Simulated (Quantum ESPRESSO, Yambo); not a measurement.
# Excitons of GaAs (F-43m): kernels and approximations, part 2 of 3

Aim: the absorption spectrum of GaAs (F-43m) with electron-hole interaction, and what each part of the kernel does.

Quantum ESPRESSO 7.5 and Yambo 5.3.0; PBE and many-body steps on it, plane waves. Known limits of the many-body steps: not at the basis limit; mesh may overstate the screening; screening runs away on this mesh; no spin-orbit coupling; coarse k mesh; bindings not settled in the k mesh.

So far. Step 4 (Screening and self-energy, 4×4×4 mesh, 210 bands …): The gap on the mesh goes from 0.52 eV to 1.14 eV, a correction of +0.62 eV. Step 5 (Excitons): The lowest state lies at 1.130 eV, 0.011 eV under the direct gap.

## Step 6: Levels from G0W0

This step: Bethe-Salpeter equation on PBE with G0W0 levels, plane waves, norm-conserving pseudopotentials.

The input, bse4.in:

```
optics
bss
bse
em1s
dipoles
rim_cut
RandQpts= 1000000
RandGvec= 1 RL
Chimod= "HARTREE"
BSKmod= "SEX"
BSEmod= "resonant"
BSSmod= "d"
BSENGexx= 30 Ry
BSENGBlk= 6 Ry
% BSEQptR
 1 | 1 |
%
% BSEBands
 20 | 26 |
%
% BEnRange
 0 | 5 | eV
%
% BDmRange
 0.1 | 0.1 | eV
%
BEnSteps= 101
% BLongDir
 1 | 0 | 0 |
%
% BndsRnXs
 1 | 109 |
%
NGsBlkXs= 6 Ry
% LongDrXs
 1 | 1 | 1 |
%
KfnQPdb= "E < ./gw1/ndb.QP"
WRbsWF
```

Launch:

```sh
$ OMP_NUM_THREADS=1 mpirun -n 4 yambo -F bse4.in -J bse4,bse3_W -C bse4 > bse4.log
```

Output:

```text
 Yambo, version 5.3.0

 [02] CORE Variables Setup
 =========================

  [... cell, symmetries and grids as in the set-up ...]

  [02.05] Energies & Occupations
  ==============================

  [X] === General ===
  [X] Electronic Temperature                        :  0.000000  0.000000 [eV K]
  [X] Bosonic    Temperature                        :  0.000000  0.000000 [eV K]
  [X] Finite Temperature mode                       : no
  [X] El. density                                   :  0.97390E+24 [cm-3]
  [X] Fermi Level                                   :  9.827511 [eV]

  [X] === Gaps and Widths ===
  [X] Conduction Band Min                           :  0.518057 [eV]
  [X] Valence Band Max                              :  0.000000 [eV]
  [X] Filled Bands                                  :  22
  [X] Empty Bands                                   :   23  210
  [X] Direct Gap                                    :  0.518057 [eV]
  [X] Direct Gap localized at k                     :  1
  [X] Indirect Gap                                  :  0.518057 [eV]
  [X] Indirect Gap between kpts                     :  1  1
  [X] Last valence band width                       :  3.339194 [eV]
  [X] 1st conduction band width                     :  4.106600 [eV]

 [03] Transferred momenta grid and indexing
 ==========================================

 IBZ Q-points                                      :   8
 BZ  Q-points                                      :   64

 K/Q-points units:
 rlu = crystal or reduced units; cc = cartesian coordinates; iku = interal k-units

 Q [1]          [rlu]:  0.000000  0.000000  0.000000
 Q [2]          [rlu]: -0.91587E-18 -0.91587E-18  0.25000
 Q [3]          [rlu]:  0.18317E-17  0.18317E-17 -0.50000
[...]
[K+QP] === Gaps and Widths ===
  [K+QP] Conduction Band Min                        :  1.141551 [eV]
  [K+QP] Valence Band Max                           : -0.123017E-4 [eV]
  [K+QP] Filled Bands                               :  22
  [K+QP] Empty Bands                                :   23  210
  [K+QP] Direct Gap                                 :  1.141563 [eV]
  [K+QP] Direct Gap localized at k                  :  1
  [K+QP] Indirect Gap                               :  1.141563 [eV]
  [K+QP] Indirect Gap between kpts                  :  1  1
  [K+QP] Last valence band width                    :  3.532074 [eV]
  [K+QP] 1st conduction band width                  :  4.222356 [eV]

  [coarse-grid] Minimum Bare Gap        [ev]:  0.518057
  [coarse-grid] Minimum Gap Correction  [ev]:  0.623506

  Eqp @ K [1]
  -184.7578 -143.6749 -128.1397 -128.1397 -128.1397  -94.3995  -94.3995  -94.3995
  -35.15057 -35.15057 -35.15057 -35.14150 -35.14150 -14.79448 -14.79448 -14.79448
   -14.7176     -14.7176     -12.7263    -0.902466E-4   0.00000    -0.123017E-4   1.14155      4.32476
[...]
Eqp @ K [2]
[...]
Eqp @ K [3]
[...]
Eqp @ K [4]
[...]
Eqp @ K [5]
[...]
[... 2 further k-points ...]
  Eqp @ K [8]
[...]
18.27676  18.79305  20.18312  21.44807  21.92350  23.47071  25.06251  25.34921
   26.80851  26.90205  27.38324  27.65796  27.80892  28.82828  34.97701  35.28474

 [06] Dipoles
 ============

  [06.01] Setup: observables and procedures
  =========================================

  [WARNING] [r,Vnl^pseudo] included in position and velocity dipoles.

  [WARNING] In case H contains other non local terms, these are neglected

 [07] Static Dielectric Matrix
 =============================

    [08.01.05.02] Main kernel loop
    ==============================

    [08.01.05.03] Wave-Function Phases
    ==================================

    [BSE] WF phases found       :  50.70685 [o/o]

   [08.01.06] BSE solver(s) @q1
   ============================

   [08.01.07] Diago Solver @q1
   ===========================

 [11] Game Over & Game summary
```

Hardware: 4 MPI ranks of Arm Neoverse V1, shared host.

Numbers from this step:

```
transitions in the window                                      : 768
direct gap of the transition levels                            : 1.142 eV
lowest state                                                   : 1.131 eV
first strong exciton (over a fiftieth of the strongest listed) : 1.131 eV
binding of the lowest state below the direct gap               : 0.01059 eV
Coulomb term of one mesh cell                                  : 0.02382 eV
```

The binding is 0.44 times the screened Coulomb term of one mesh cell (0.02 eV), so it is not shown settled.

The lowest state lies at 1.131 eV, 0.011 eV under the direct gap.

The ε₂ has structure finer than the step of the table below, so its rows give means over 0.2 eV, whole bins alone (the curve runs from 0 to 5 eV). Peaks (eV: height): BSE 1.15: 323, 2.60: 160, 4.55: 63.3; no electron-hole interaction 1.15: 301, 2.75: 151, 4.85: 70.8.

Field along x; broadening 0.1 eV; transition window only. Limits: finite bands, cutoff and mesh; screening runs away on this mesh; no spin-orbit coupling; coarse k mesh; exciton not shown settled in the k mesh. ε₂ against photon energy; means over each step:

| photon energy (eV) | BSE | no electron-hole interaction |
| --- | --- | --- |
| 0.2 | 4.20 | 3.74 |
| 0.4 | 6.66 | 5.88 |
| 0.6 | 12.3 | 10.8 |
| 0.8 | 31.0 | 26.4 |
| 1.0 | 146 | 121 |
| 1.2 | 221 | 210 |
| 1.4 | 46.9 | 45.6 |
| 1.6 | 16.9 | 15.8 |
| 1.8 | 10.1 | 8.94 |
| 2.0 | 8.93 | 7.18 |
| 2.2 | 12.6 | 8.33 |
| 2.4 | 36.0 | 15.8 |
| 2.6 | 126 | 65.6 |
| 2.8 | 45.8 | 106 |
| 3.0 | 12.6 | 23.5 |
| 3.2 | 6.39 | 8.72 |
| 3.4 | 4.50 | 5.22 |
| 3.6 | 4.16 | 4.24 |
| 3.8 | 5.32 | 4.69 |
| 4.0 | 12.0 | 8.41 |
| 4.2 | 38.4 | 26.5 |
| 4.4 | 37.2 | 26.8 |
| 4.6 | 48.2 | 47.1 |
| 4.8 | 24.8 | 61.3 |

## Step 7: Triplet (no exchange term)

This step: Bethe-Salpeter equation on PBE with a scissors shift, plane waves, norm-conserving pseudopotentials.

bse5.in, as its differences from bse4.in of step 6:

```diff
@@ -12,3 +12,3 @@
 BSSmod= "d"
-BSENGexx= 30 Ry
+BSENGexx= 1 RL
 BSENGBlk= 6 Ry
@@ -37,3 +37,5 @@
 %
-KfnQPdb= "E < ./gw1/ndb.QP"
+% KfnQP_E
+ 0.623 | 1.0 | 1.0 |
+%
 WRbsWF
```

Launch:

```sh
$ OMP_NUM_THREADS=1 mpirun -n 4 yambo -F bse5.in -J bse5,bse3_W -C bse5 > bse5.log
```

Output:

```text
 Yambo, version 5.3.0

 [02] CORE Variables Setup
 =========================

  [... cell, symmetries and grids as in the set-up ...]

  [02.05] Energies & Occupations
  ==============================

  [X] === General ===
  [X] Electronic Temperature                        :  0.000000  0.000000 [eV K]
  [X] Bosonic    Temperature                        :  0.000000  0.000000 [eV K]
  [X] Finite Temperature mode                       : no
  [X] El. density                                   :  0.97390E+24 [cm-3]
  [X] Fermi Level                                   :  9.827511 [eV]

  [X] === Gaps and Widths ===
  [X] Conduction Band Min                           :  0.518057 [eV]
  [X] Valence Band Max                              :  0.000000 [eV]
  [X] Filled Bands                                  :  22
  [X] Empty Bands                                   :   23  210
  [X] Direct Gap                                    :  0.518057 [eV]
  [X] Direct Gap localized at k                     :  1
  [X] Indirect Gap                                  :  0.518057 [eV]
  [X] Indirect Gap between kpts                     :  1  1
  [X] Last valence band width                       :  3.339194 [eV]
  [X] 1st conduction band width                     :  4.106600 [eV]

 [03] Transferred momenta grid and indexing
 ==========================================

 IBZ Q-points                                      :   8
 BZ  Q-points                                      :   64

 K/Q-points units:
 rlu = crystal or reduced units; cc = cartesian coordinates; iku = interal k-units

 Q [1]          [rlu]:  0.000000  0.000000  0.000000
 Q [2]          [rlu]: -0.91587E-18 -0.91587E-18  0.25000
 Q [3]          [rlu]:  0.18317E-17  0.18317E-17 -0.50000
[...]
[K+QP] === Gaps and Widths ===
  [K+QP] Conduction Band Min                        :  1.141057 [eV]
  [K+QP] Valence Band Max                           :  0.000000 [eV]
  [K+QP] Filled Bands                               :  22
  [K+QP] Empty Bands                                :   23  210
  [K+QP] Direct Gap                                 :  1.141057 [eV]
  [K+QP] Direct Gap localized at k                  :  1
  [K+QP] Indirect Gap                               :  1.141057 [eV]
  [K+QP] Indirect Gap between kpts                  :  1  1
  [K+QP] Last valence band width                    :  3.339194 [eV]
  [K+QP] 1st conduction band width                  :  4.106600 [eV]

  [coarse-grid] Minimum Bare Gap        [ev]:  0.518057
  [coarse-grid] Minimum Gap Correction  [ev]:  0.623000

  Eqp @ K [1]
  -184.7577 -143.6748 -128.1396 -128.1396 -128.1396  -94.3994  -94.3994  -94.3994
  -35.15048 -35.15048 -35.15048 -35.14141 -35.14141 -14.79439 -14.79439 -14.79439
   -14.717      -14.717      -12.726     -0.49097E-09 -0.12271E-09   0.0000       1.1411       4.3597
[...]
Eqp @ K [2]
[...]
Eqp @ K [3]
[...]
Eqp @ K [4]
[...]
Eqp @ K [5]
[...]
[... 2 further k-points ...]
  Eqp @ K [8]
[...]
18.45157  18.96787  20.35794  21.62289  22.09832  23.64552  25.23733  25.52402
   26.98333  27.07686  27.55805  27.83277  27.98374  29.00310  35.15183  35.45955

 [06] Dipoles
 ============

  [06.01] Setup: observables and procedures
  =========================================

  [WARNING] [r,Vnl^pseudo] included in position and velocity dipoles.

  [WARNING] In case H contains other non local terms, these are neglected

 [07] Static Dielectric Matrix
 =============================

    [08.01.05.02] Main kernel loop
    ==============================

    [08.01.05.03] Wave-Function Phases
    ==================================

    [BSE] WF phases found       :  50.70685 [o/o]

   [08.01.06] BSE solver(s) @q1
   ============================

   [08.01.07] Diago Solver @q1
   ===========================

 [11] Game Over & Game summary
```

Hardware: 4 MPI ranks.

The lowest triplet lies at 1.105 eV; without spin-orbit coupling triplets are dark, so no spectrum is read.

## Step 8: Beyond Tamm-Dancoff

bse6.in, as its differences from bse5.in of step 7:

```diff
@@ -10,5 +10,5 @@
 BSKmod= "SEX"
-BSEmod= "resonant"
+BSEmod= "coupling"
 BSSmod= "d"
-BSENGexx= 1 RL
+BSENGexx= 30 Ry
 BSENGBlk= 6 Ry
```

Launch:

```sh
$ OMP_NUM_THREADS=1 mpirun -n 4 yambo -F bse6.in -J bse6,bse3_W -C bse6 > bse6.log
```

Output:

```text
 Yambo, version 5.3.0

 [02] CORE Variables Setup
 =========================

  [... cell, symmetries and grids as in the set-up ...]

  [02.05] Energies & Occupations
  ==============================

  [X] === General ===
  [X] Electronic Temperature                        :  0.000000  0.000000 [eV K]
  [X] Bosonic    Temperature                        :  0.000000  0.000000 [eV K]
  [X] Finite Temperature mode                       : no
  [X] El. density                                   :  0.97390E+24 [cm-3]
[...]
=========================================

  [WARNING] [r,Vnl^pseudo] included in position and velocity dipoles.

  [WARNING] In case H contains other non local terms, these are neglected

 [07] Static Dielectric Matrix
 =============================

    [08.01.05.02] Main kernel loop
    ==============================

    [08.01.05.03] Wave-Function Phases
    ==================================

    [BSE] WF phases found       :  50.70685 [o/o]

   [08.01.06] BSE solver(s) @q1
   ============================

   [08.01.07] Diago Solver @q1
   ===========================

   [WARNING] Parallel non-herm diag not yet implemented. Switching to LK

 [11] Game Over & Game summary
```

Numbers from this step:

* transitions in the window: 768
* direct gap of the transition levels: 1.141 eV
* lowest state: 1.129 eV
* first strong exciton (over a fiftieth of the strongest listed): 1.129 eV
* binding of the lowest state below the direct gap: 0.01224 eV
* Coulomb term of one mesh cell: 0.02382 eV

The binding is 0.51 times the screened Coulomb term of one mesh cell (0.02 eV), so it is not shown settled.

The lowest state lies at 1.129 eV, 0.012 eV under the direct gap.

## Step 9: Finite momentum (q 2)

The input, bse7.in:

```
optics
bss
bse
em1s
dipoles
rim_cut
RandQpts= 1000000
RandGvec= 1 RL
Chimod= "HARTREE"
BSKmod= "SEX"
BSEmod= "resonant"
BSSmod= "d"
BSENGexx= 30 Ry
BSENGBlk= 6 Ry
% BSEQptR
 2 | 2 |
%
% BSEBands
 20 | 26 |
%
% BEnRange
 0 | 4 | eV
%
% BDmRange
 0.1 | 0.1 | eV
%
BEnSteps= 81
% BLongDir
 1 | 0 | 0 |
%
% BndsRnXs
 1 | 109 |
%
NGsBlkXs= 6 Ry
% LongDrXs
 1 | 1 | 1 |
%
% KfnQP_E
 0.623 | 1.0 | 1.0 |
%
WRbsWF
```

Launch:

```sh
$ OMP_NUM_THREADS=1 mpirun -n 4 yambo -F bse7.in -J bse7,bse3_W -C bse7 > bse7.log
```

Output:

```text
 Yambo, version 5.3.0

 [02] CORE Variables Setup
 =========================

  [... cell, symmetries and grids as in the set-up ...]

  [02.05] Energies & Occupations
  ==============================

  [X] === General ===
  [X] Electronic Temperature                        :  0.000000  0.000000 [eV K]
  [X] Bosonic    Temperature                        :  0.000000  0.000000 [eV K]
  [X] Finite Temperature mode                       : no
  [X] El. density                                   :  0.97390E+24 [cm-3]
[...]
[06] Dipoles
 ============

  [06.01] Setup: observables and procedures
  =========================================

  [WARNING] [r,Vnl^pseudo] included in position and velocity dipoles.

  [WARNING] In case H contains other non local terms, these are neglected

 [07] Static Dielectric Matrix
 =============================

    [08.01.05.02] Main kernel loop
    ==============================

    [08.01.05.03] Wave-Function Phases
    ==================================

    [BSE] WF phases found       :  50.70685 [o/o]

   [08.01.06] BSE solver(s) @q2
   ============================

   [08.01.07] Diago Solver @q2
   ===========================

 [11] Game Over & Game summary
```

This step gave:

| Item | Value |
| --- | --- |
| transitions in the window | 768 |
| lowest state | 1.805 eV |
| first strong exciton (over a fiftieth of the strongest listed) | 2.083 eV |

The lowest state lies at 1.805 eV.

Longitudinal response along q; broadening 0.1 eV; transition window only; momentum transfer q number 2. Limits: finite bands, cutoff and mesh; screening runs away on this mesh; no spin-orbit coupling; coarse k mesh; exciton not shown settled in the k mesh. The ε₂ by photon energy; read off at these points:

| photon energy (eV) | BSE | no electron-hole interaction |
| --- | --- | --- |
| 0.00 | 0.0382 | 0.0330 |
| 0.15 | 0.0404 | 0.0348 |
| 0.30 | 0.0429 | 0.0368 |
| 0.40 | 0.0447 | 0.0382 |
| 0.55 | 0.0476 | 0.0405 |
| 0.70 | 0.0509 | 0.043 |
| 0.85 | 0.0546 | 0.0458 |
| 0.95 | 0.0574 | 0.0479 |
| 1.10 | 0.0620 | 0.0514 |
| 1.25 | 0.0674 | 0.0554 |
| 1.40 | 0.0739 | 0.0603 |
| 1.50 | 0.0791 | 0.0642 |
| 1.65 | 0.0892 | 0.0718 |
| 1.80 | 0.106 | 0.0846 |
| 1.95 | 0.149 | 0.121 |
| 2.05 | 0.227 | 0.186 |
| 2.20 | 0.179 | 0.137 |
| 2.35 | 0.159 | 0.119 |
| 2.50 | 0.176 | 0.128 |
| 2.60 | 0.197 | 0.140 |
| 2.75 | 0.246 | 0.169 |
| 2.90 | 0.339 | 0.221 |
| 3.05 | 0.572 | 0.344 |
| 3.15 | 1.04 | 0.580 |
| 3.30 | 2.22 | 1.30 |
| 3.45 | 1.17 | 0.711 |
| 3.60 | 1.69 | 0.949 |
| 3.70 | 3.44 | 1.83 |
| 3.75 | 4.39 | 2.43 |
| 3.85 | 3.55 | 2.18 |
| 4.00 | 6.34 | 3.88 |

## Step 10: Finite momentum (q 3)

bse8.in, as its differences from bse7.in of step 9:

```diff
@@ -15,3 +15,3 @@
 % BSEQptR
- 2 | 2 |
+ 3 | 3 |
 %
```

Launch:

```sh
$ OMP_NUM_THREADS=1 mpirun -n 4 yambo -F bse8.in -J bse8,bse3_W -C bse8 > bse8.log
```

Output:

```text
 Yambo, version 5.3.0

 [02] CORE Variables Setup
 =========================

  [... cell, symmetries and grids as in the set-up ...]

  [02.05] Energies & Occupations
  ==============================

  [X] === General ===
  [X] Electronic Temperature                        :  0.000000  0.000000 [eV K]
  [X] Bosonic    Temperature                        :  0.000000  0.000000 [eV K]
  [X] Finite Temperature mode                       : no
  [X] El. density                                   :  0.97390E+24 [cm-3]
[...]
[06] Dipoles
 ============

  [06.01] Setup: observables and procedures
  =========================================

  [WARNING] [r,Vnl^pseudo] included in position and velocity dipoles.

  [WARNING] In case H contains other non local terms, these are neglected

 [07] Static Dielectric Matrix
 =============================

    [08.01.05.02] Main kernel loop
    ==============================

    [08.01.05.03] Wave-Function Phases
    ==================================

    [BSE] WF phases found       :  50.70685 [o/o]

   [08.01.06] BSE solver(s) @q3
   ============================

   [08.01.07] Diago Solver @q3
   ===========================

 [11] Game Over & Game summary
```

This step gave:

* transitions in the window: 768
* lowest state: 1.608 eV
* first strong exciton (over a fiftieth of the strongest listed): 1.631 eV

The lowest state lies at 1.608 eV.

## Step 11: RPA with local fields (no direct term)

The input, bse9.in:

```
optics
bss
bse
em1s
dipoles
rim_cut
RandQpts= 1000000
RandGvec= 1 RL
Chimod= "HARTREE"
BSKmod= "HARTREE"
BSEmod= "resonant"
BSSmod= "h"
BSENGexx= 30 Ry
BSENGBlk= 6 Ry
% BSEQptR
 1 | 1 |
%
% BSEBands
 20 | 26 |
%
% BEnRange
 0 | 6 | eV
%
% BDmRange
 0.1 | 0.1 | eV
%
BEnSteps= 121
% BLongDir
 1 | 0 | 0 |
%
% BndsRnXs
 1 | 109 |
%
NGsBlkXs= 6 Ry
% LongDrXs
 1 | 1 | 1 |
%
% KfnQP_E
 0.623 | 1.0 | 1.0 |
%
BSHayTrs= -0.02
```

Launch:

```sh
$ OMP_NUM_THREADS=1 mpirun -n 4 yambo -F bse9.in -J bse9,bse3_W -C bse9 > bse9.log
```

Output:

```text
 Yambo, version 5.3.0

 [02] CORE Variables Setup
 =========================

  [... cell, symmetries and grids as in the set-up ...]

  [02.05] Energies & Occupations
  ==============================

  [X] === General ===
  [X] Electronic Temperature                        :  0.000000  0.000000 [eV K]
  [X] Bosonic    Temperature                        :  0.000000  0.000000 [eV K]
  [X] Finite Temperature mode                       : no
  [X] El. density                                   :  0.97390E+24 [cm-3]
[...]
[BSE] Exchange components :   893

   [08.01.06] Main kernel loop
   ===========================

  [08.02] BSE solver(s) @q1
  =========================

  [08.03] Haydock Solver in the optics basis @q1 using the hermitian scheme
  =========================================================================

  Accuracy (requested)      : -0.020000 [o/o]

  [WARNING] [EPS_extend] Possible inaccuracy in the EPS prolungation

  [WARNING] [EPS_extend] Possible inaccuracy in the EPS prolungation

  [WARNING] [EPS_extend] Possible inaccuracy in the EPS prolungation

  [WARNING] [EPS_extend] Possible inaccuracy in the EPS prolungation
  Iterations                :   42

 [11] Game Over & Game summary
```

Numbers from this step:

* transitions in the window: 768
* direct gap of the transition levels: 1.141 eV

The ε₂ has structure finer than the step of the table below, so its rows give means over 0.2 eV, whole bins alone (the curve runs from 0 to 6 eV). Peaks (eV: height): BSE 1.15: 295, 2.80: 155, 4.95: 74.6; no electron-hole interaction 1.15: 300, 2.75: 154, 4.85: 72.5.

Field along x; broadening 0.1 eV; transition window only. Limits: finite bands, cutoff and mesh; screening runs away on this mesh; no spin-orbit coupling; coarse k mesh. ε₂ against photon energy; means over each step:

| photon energy (eV) | BSE | no electron-hole interaction |
| --- | --- | --- |
| 0.2 | 3.54 | 3.74 |
| 0.4 | 5.52 | 5.88 |
| 0.6 | 9.93 | 10.8 |
| 0.8 | 23.5 | 26.5 |
| 1.0 | 101 | 121 |
| 1.2 | 219 | 209 |
| 1.4 | 51.4 | 45.4 |
| 1.6 | 16.6 | 15.7 |
| 1.8 | 8.97 | 8.85 |
| 2.0 | 6.79 | 7.01 |
| 2.2 | 7.15 | 7.92 |
| 2.4 | 11.4 | 14.2 |
| 2.6 | 35.0 | 54.6 |
| 2.8 | 122 | 114 |
| 3.0 | 42.4 | 27.3 |
| 3.2 | 11.7 | 9.39 |
| 3.4 | 5.92 | 5.39 |
| 3.6 | 4.15 | 4.23 |
| 3.8 | 3.79 | 4.41 |
| 4.0 | 4.84 | 6.84 |
| 4.2 | 11.8 | 21.3 |
| 4.4 | 22.2 | 34.1 |
| 4.6 | 31.0 | 42.6 |
| 4.8 | 41.2 | 57.4 |
| 5.0 | 58.2 | 37.0 |
| 5.2 | 15.7 | 10.0 |
| 5.4 | 7.90 | 6.93 |
| 5.6 | 11.3 | 10.5 |
| 5.8 | 9.45 | 14.3 |

(Part 2 of 3 ends here.)

[Paths, hosts, dates, memory and timing lines, banners, echoed tables and standing remarks are left out of the program output.]

[Logs are printed without paths, hosts, clocks, repeated set-up lines and the standing remarks that a program may print on its own settings, such as how far it seeks lower states.]

[Runs of the session that timed out or met a known fault of the program may be left out.]

[Hosts, paths, dates, database ids (printed as entryN), source tags and the programs' standing remarks are cut or masked in the printed files.]
